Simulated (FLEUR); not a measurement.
# Magnetic state of MnIr from several starts, part 3 of 3

A self-consistent run ends on one state, which hangs on the start. Several orders of MnIr are started in FLEUR and their energies compared.

FLEUR MaX-R8.1; PBE; all-electron FLAPW, Dirac cores, scalar-relativistic bands.

So far. Step 5 (Start 4: antiferro q=(1/2,1/2,1/2) +-): It lies 218 meV a seeded atom under the first start, and its largest moment is 2.52 μB against 2.65 μB. Step 6 (Run 5 (no spin polarisation)): It lies 138 meV a seeded atom over the first start.

## Step 8: Spin–orbit coupling, moments along [001]

Level of this step: PBE; all-electron FLAPW, Dirac cores, scalar-relativistic bands with spin-orbit coupling (FLEUR).

Spin–orbit coupling ties the spins to the lattice and lets orbital moments form.

A new self-consistent run of the start antiferro q=(1/2,1/2,0) +-, with the moments along z. The k list default-1 (kpts.xml, not shown) is a Γ-centred 5×10×10 mesh.

File inp.xml:

```
<?xml version="1.0" encoding="UTF-8" standalone="no"?>
<fleurInput fleurInputVersion="0.39">
   <comment>
      MnIr
   </comment>
   <calculationSetup>
      <cutoffs Kmax="3.6" Gmax="10.8" GmaxXC="10.8" numbands="140"/>
      <scfLoop itmax="90" minDistance="0.00001" maxIterBroyd="15" imix="Anderson" alpha="0.05" precondParam="0.0" spinf="2.0" sdNocoIR="T"/>
      <coreElectrons ctail="T" frcor="F" kcrel="0" coretail_lmax="0"/>
      <xcFunctional name="pbe" relativisticCorrections="F"/>
      <magnetism jspins="2"/>
      <soc l_soc="T" theta="0.0" phi="0.0" spav="F"/>
      <expertModes spex="0" secvar="F"/>
      <geometryOptimization l_f="F" forcealpha="1.0" forcemix="BFGS" epsdisp="0.00001" epsforce="0.00001"/>
      <ldaU l_linMix="F" mixParam="0.05" spinf="1.0"/>
   </calculationSetup>
   <cell>
      <bzIntegration valenceElectrons="60.0" mode="hist" fermiSmearingEnergy="0.00183747">
         <kPointListSelection listName="default-1"/>
         <xi:include xmlns:xi="http://www.w3.org/2001/XInclude" href="kpts.xml"> </xi:include>
      </bzIntegration>
      <xi:include xmlns:xi="http://www.w3.org/2001/XInclude" href="sym.xml"> </xi:include>
      <bulkLattice scale="1.0">
         <bravaisMatrix>
            <row-1>   10.3023961928039007     0.0000000000000000     0.0000000000000000</row-1>
            <row-2>    5.1511980964019504     5.1511980964019504     0.0000000000000000</row-2>
            <row-3>    0.0000000000000000     0.0000000000000000     6.8842722719177996</row-3>
         </bravaisMatrix>
      </bulkLattice>
   </cell>
   <atomSpecies>
      <species name="Manganese 3.501" element="Mn" atomicNumber="25">
         <mtSphere radius="2.44" gridPoints="807" logIncrement="0.015"/>
         <atomicCutoffs lmax="10" lnonsphr="8"/>
         <electronConfig flipSpins="F">
            <coreConfig>(1s1/2) (2s1/2) (2p1/2) (2p3/2)</coreConfig>
            <valenceConfig>(3s1/2) (3p1/2) (3p3/2) (4s1/2) (3d3/2) (3d5/2)</valenceConfig>
            <stateOccupation state="(3d3/2)" spinUp="1.2505" spinDown="0.7495"/>
            <stateOccupation state="(3d5/2)" spinUp="3.0" spinDown="0.0"/>
         </electronConfig>
         <energyParameters s="4" p="4" d="3" f="4"/>
         <lo type="SCLO" l="0" n="3" eDeriv="0"/>
         <lo type="SCLO" l="1" n="3" eDeriv="0"/>
      </species>
      <species name="Manganese -3.501" element="Mn" atomicNumber="25">
         <mtSphere radius="2.44" gridPoints="807" logIncrement="0.015"/>
         <atomicCutoffs lmax="10" lnonsphr="8"/>
         <electronConfig flipSpins="F">
            <coreConfig>(1s1/2) (2s1/2) (2p1/2) (2p3/2)</coreConfig>
            <valenceConfig>(3s1/2) (3p1/2) (3p3/2) (4s1/2) (3d3/2) (3d5/2)</valenceConfig>
            <stateOccupation state="(3d3/2)" spinUp="0.7495" spinDown="1.2505"/>
            <stateOccupation state="(3d5/2)" spinUp="0.0" spinDown="3.0"/>
         </electronConfig>
         <energyParameters s="4" p="4" d="3" f="4"/>
         <lo type="SCLO" l="0" n="3" eDeriv="0"/>
         <lo type="SCLO" l="1" n="3" eDeriv="0"/>
      </species>
      <species name="Iridium (Ir)" element="Ir" atomicNumber="77">
         <mtSphere radius="2.44" gridPoints="807" logIncrement="0.017"/>
         <atomicCutoffs lmax="10" lnonsphr="8"/>
         <electronConfig flipSpins="F">
            <coreConfig>(1s1/2) (2s1/2) (2p1/2) (2p3/2) (3s1/2) (3p1/2) (3p3/2) (4s1/2) (3d3/2) (3d5/2) (4p1/2) (4p3/2) (5s1/2) (4d3/2) (4d5/2) (4f5/2) (4f7/2)</coreConfig>
            <valenceConfig>(5p1/2) (5p3/2) (6s1/2) (5d3/2) (5d5/2)</valenceConfig>
            <stateOccupation state="(5d3/2)" spinUp="1.400000" spinDown="1.400000"/>
            <stateOccupation state="(5d5/2)" spinUp="2.100000" spinDown="2.100000"/>
         </electronConfig>
         <energyParameters s="6" p="6" d="5" f="5"/>
         <lo type="SCLO" l="1" n="5" eDeriv="0"/>
      </species>
   </atomSpecies>
   <atomGroups>
      <atomGroup species="Manganese 3.501">
         <relPos label="                   1">.0000000000 1.000/2.000 1.000/2.000</relPos>
         <force calculate="T" relaxXYZ="TTT"/>
      </atomGroup>
      <atomGroup species="Manganese -3.501">
         <relPos label="                   2">1.000/2.000 1.000/2.000 1.000/2.000</relPos>
         <force calculate="T" relaxXYZ="TTT"/>
      </atomGroup>
      <atomGroup species="Iridium (Ir)">
         <relPos label="                   3">.0000000000 .0000000000 .0000000000</relPos>
         <force calculate="T" relaxXYZ="TTT"/>
      </atomGroup>
      <atomGroup species="Iridium (Ir)">
         <relPos label="                   4">1.000/2.000 .0000000000 .0000000000</relPos>
         <force calculate="T" relaxXYZ="TTT"/>
      </atomGroup>
   </atomGroups>
   <output dos="F" band="F" slice="F">
      <bandDOS minEnergy="-.5*Htr" maxEnergy="0.5*Htr" sigma="0.015" storeEVData="T"/>
      <plotting iplot="0" polar="F">
         <plot TwoD="T" vec1="  1.0  0.0  0.0" vec2="  0.0  1.0  0.0" vec3="  0.0  0.0  1.0" zero="  0.0  0.0  0.0" file="plot"/>
      </plotting>
      <moessbauerParams electricFieldGradient="F" isomerShift="F" coreHyperfine="F" valenceHyperfine="F"/>
   </output>
</fleurInput>
```

File crystal.txt:

```
MnIr
&input film=F cartesian=F /
5.45179328300  0.00000000000  0.00000000000
2.72589664150  2.72589664150  0.00000000000
0.00000000000  0.00000000000  3.64300000000
1.8897261246
1.0 1.0 1.0

4
25 0.00000000000  0.50000000000  0.50000000000 : 3.501
25 0.50000000000  0.50000000000  0.50000000000 : -3.501
77 0.00000000000  0.00000000000  0.00000000000
77 0.50000000000  0.00000000000  0.00000000000

&soc 0.0000000 0.0000000 /
&kpt div1=5 div2=10 div3=10 gamma=T /
```

On the command line:

```bash
> OMP_NUM_THREADS=1 inpgen -f crystal.txt > inpgen.log  # inp.xml is then edited as shown
> OMP_NUM_THREADS=1 mpirun -n 4 fleur_MPI > fleur.log
```

The program printed:

```text
[banner, memory and clock lines left out]
Welcome to FLEUR        (www.flapw.de)
      MaX-Release 8.1          (www.max-centre.eu)

 ========== k-point set info ==========
 Selected k-point list: default-1
 k-point list type: mesh
 5 x 10 x 10
 Number of k points: 156

 [... set-up left out ...]
 Iteration:     1   Distance:      14.07809595 me/bohr^3
 Iteration:     2   Distance:      12.22509626 me/bohr^3
 Iteration:     3   Distance:       6.51853861 me/bohr^3
 Iteration:     4   Distance:       4.85335313 me/bohr^3
 Iteration:     5   Distance:       4.22210561 me/bohr^3
 Iteration:     6   Distance:       1.62033222 me/bohr^3
 Iteration:     7   Distance:       1.57365641 me/bohr^3
 Iteration:     8   Distance:       1.10011998 me/bohr^3
 Iteration:     9   Distance:       0.65656501 me/bohr^3
 Iteration:    10   Distance:       0.40533076 me/bohr^3
 Iteration:    11   Distance:       0.16531602 me/bohr^3
 Iteration:    12   Distance:       0.20661118 me/bohr^3
 Iteration:    13   Distance:       0.05080588 me/bohr^3
 Iteration:    14   Distance:       0.04263152 me/bohr^3
[... lines left out ...]
 Iteration:    21   Distance:       0.00168747 me/bohr^3
 Iteration:    22   Distance:       0.00107650 me/bohr^3
 Iteration:    23   Distance:       0.00088509 me/bohr^3
 Iteration:    24   Distance:       0.00021180 me/bohr^3
 Iteration:    25   Distance:       0.00005333 me/bohr^3
 Iteration:    26   Distance:       0.00003414 me/bohr^3
 Iteration:    27   Distance:       0.00000946 me/bohr^3

 ********************************************************************
 Run finished successfully
 Stop message:
   all done
 ********************************************************************

--- out.xml (last complete iteration) ---
<iteration numberForCurrentRun="   27" overallNumber="   27">
         [... left out ...]
         <bandgap value="0.0000000836" units="eV"/>
         <sumValenceSingleParticleEnergies value="-29.9951475439" units="Htr"/>
         <FermiEnergy value="0.4761527942" units="Htr"/>
         [... left out ...]
         <magneticMomentsInMTSpheres units="muBohr">
            <globalMagMoment atomType="1" vec="0.00000   0.00000   2.89363"/>
            <globalMagMoment atomType="2" vec="0.00000   0.00000  -2.89363"/>
            <globalMagMoment atomType="3" vec="0.00000   0.00000   0.00000"/>
            <globalMagMoment atomType="4" vec="0.00000   0.00000   0.00000"/>
         </magneticMomentsInMTSpheres>
         <orbitalMomentsInMTSpheres units="muBohr">
            <globalMagMoment atomType="1" vec="0.00000   0.00000   0.05952"/>
            <globalMagMoment atomType="2" vec="0.00000   0.00000  -0.05952"/>
            <globalMagMoment atomType="3" vec="0.00000   0.00000   0.00000"/>
            <globalMagMoment atomType="4" vec="0.00000   0.00000   0.00000"/>
         </orbitalMomentsInMTSpheres>
         [... left out ...]
         <totalEnergy value="   -38033.7353550417" units="Htr">
            <sumOfEigenvalues value="   -23246.8951887418">
               <coreElectrons value="-23216.9000411979"/>
               <valenceElectrons value="-29.9951475439"/>
            </sumOfEigenvalues>
         [... left out ...]
            <freeEnergy value="-38033.7359836965"/>
            <extrapolationTo0K value="-38033.7356693691"/>
         </totalEnergy>
         <densityConvergence units="me/bohr^3">
            <chargeDensity spin="1" distance="0.0000062522"/>
            <chargeDensity spin="2" distance="0.0000063309"/>
            <overallChargeDensity distance="0.0000094561"/>
            <spinDensity distance="0.0000083019"/>
         </densityConvergence>
      </iteration>
```

Run time: 7.2 min. Hardware: 4 MPI ranks of AMD EPYC 9R45, shared host; peak memory 0.89 GiB; 29 min of CPU time.

Spin moment in the muffin-tin sphere by atom:

| atom | spin moment in the muffin-tin sphere (μB) |
| --- | --- |
| Mn1 | 2.89 |
| Mn2 | -2.89 |
| Ir3 | 0.00 |
| Ir4 | 0.00 |

Read from the output:

```yaml
free_energy: -1034950.6802 eV
program_s_band_gap_on_this_mesh_in_a_metal_only_a_level_spacing: 8.36e-8 eV
magnetization: 0 μB
final_state: antiferromagnetic
orbital_moment_along_the_spin: 0.05952 μB
```

Orbital moment in the sphere, along the spin axis by atom:

| atom | orbital moment in the sphere, along the spin axis (μB) |
| --- | --- |
| Mn1 | 0.0595 |
| Mn2 | -0.0595 |
| Ir3 | 0.0000 |
| Ir4 | 0.0000 |

## Step 9: Spin–orbit coupling, moments along [100]

A second axis gives the anisotropy from total energies, the dearer way.

A new self-consistent run of the start antiferro q=(1/2,1/2,0) +-; the cell is turned so that this axis lies along z.

inp.xml, as its differences from that of step 8:

```diff
@@ -24,5 +24,5 @@
          <bravaisMatrix>
-            <row-1>   10.3023961928039007     0.0000000000000000     0.0000000000000000</row-1>
-            <row-2>    5.1511980964019504     5.1511980964019504     0.0000000000000000</row-2>
-            <row-3>    0.0000000000000000     0.0000000000000000     6.8842722719177996</row-3>
+            <row-1>    0.0000000000000000     0.0000000000000000    10.3023961928039007</row-1>
+            <row-2>    0.0000000000000000     5.1511980964019504     5.1511980964019504</row-2>
+            <row-3>   -6.8842722719177996     0.0000000000000000     0.0000000000000000</row-3>
          </bravaisMatrix>
@@ -81,5 +81,2 @@
          <relPos label="                   3">.0000000000 .0000000000 .0000000000</relPos>
-         <force calculate="T" relaxXYZ="TTT"/>
-      </atomGroup>
-      <atomGroup species="Iridium (Ir)">
          <relPos label="                   4">1.000/2.000 .0000000000 .0000000000</relPos>
```

crystal.txt, as its differences from that of step 8:

```diff
@@ -2,5 +2,5 @@
 &input film=F cartesian=F /
-5.45179328300  0.00000000000  0.00000000000
-2.72589664150  2.72589664150  0.00000000000
-0.00000000000  0.00000000000  3.64300000000
+0.00000000000  0.00000000000  5.45179328300
+0.00000000000  2.72589664150  2.72589664150
+-3.64300000000  0.00000000000  0.00000000000
 1.8897261246
```

The program printed:

```text
[banner, memory and clock lines left out]
Welcome to FLEUR        (www.flapw.de)
      MaX-Release 8.1          (www.max-centre.eu)

 ========== k-point set info ==========
 Selected k-point list: default-1
 k-point list type: mesh
 5 x 10 x 10
 Number of k points: 156

 [... set-up left out ...]
 Iteration:     1   Distance:      14.06746808 me/bohr^3
 Iteration:     2   Distance:      12.21705263 me/bohr^3
 Iteration:     3   Distance:       6.50429895 me/bohr^3
 Iteration:     4   Distance:       4.84761486 me/bohr^3
 Iteration:     5   Distance:       4.18675494 me/bohr^3
[...]
<sumOfEigenvalues value="   -23246.9004520255">
               <coreElectrons value="-23216.9042431798"/>
               <valenceElectrons value="-29.9962088457"/>
            </sumOfEigenvalues>
         [... left out ...]
            <freeEnergy value="-38033.7362407128"/>
            <extrapolationTo0K value="-38033.7359293010"/>
         </totalEnergy>
         <densityConvergence units="me/bohr^3">
            <chargeDensity spin="1" distance="0.0000013682"/>
            <chargeDensity spin="2" distance="0.0000013697"/>
            <overallChargeDensity distance="0.0000024122"/>
            <spinDensity distance="0.0000012951"/>
         </densityConvergence>
      </iteration>
```

It took 6.8 min on 4 MPI ranks; peak memory 0.91 GiB; 27 min of CPU time.

This step gave:

```yaml
free_energy: -1034950.6872 eV
program_s_band_gap_on_this_mesh_in_a_metal_only_a_level_spacing: 0 eV
magnetization: 0 μB
final_state: antiferromagnetic
largest_moment: 2.896 μB
orbital_moment_along_the_spin: 0.09269 μB
```

Orbital moment in the sphere, along the spin axis by atom:

| atom | orbital moment in the sphere, along the spin axis (μB) |
| --- | --- |
| Mn1 | 0.0927 |
| Mn2 | -0.0927 |
| Ir3 | 0.0000 |
| Ir4 | 0.0000 |

## Step 10: Self-consistent anisotropy

Spin orbit runs, by row:

| axis | state | energy less the first axis' (meV a primitive cell) | largest spin moment (μB) | its orbital moment along the spin (μB) | CPU time (s) |
| --- | --- | --- | --- | --- | --- |
| [001] | antiferromagnetic | 0 | 2.894 | 0.05952 | 1736 |
| [100] | antiferromagnetic | -3.497 | 2.896 | 0.09269 | 1637 |

## Step 11: What came out

| Item | Value |
| --- | --- |
| lowest state found | antiferromagnetic (typed antiferro q=(1/2,1/2,0) +-) |
| largest site spin moment | 2.89 μB |
| next finished state | antiferromagnetic, 216 meV a seeded atom higher |
| energy gained by spin polarisation | 572 meV a seeded atom |
| orbital moment on the atom of largest spin, along its spin (spin–orbit run) | 0.0595 μB |
| self-consistent energy along [100] less [001] | -3.50 meV a primitive cell |

What this shows: The lowest state found is antiferromagnetic, reached from the start antiferro q=(1/2,1/2,0) +-, with moments up to 2.89 μB. The next finished state costs 216 meV a seeded atom. The orbital moment is parallel to the spin. Self-consistently the moments prefer [100]; the size is not shown converged in the mesh. This is the lowest of 5 finished starts, no proof of the ground state.

[Logs and program files are shortened in this print: banners, set-up blocks, solver, clock and traceback lines can be left out without a mark of their own.]

[Logs are printed without paths, hosts, clocks, repeated set-up lines and the standing remarks that a program may print on its own settings, such as how far it seeks lower states.]

[Hosts, paths, dates, database ids (printed as entryN), source tags and the programs' standing remarks are cut or masked in the printed files.]

[Where a cell is said to come from a database of computed structures, the database is the Materials Project.]
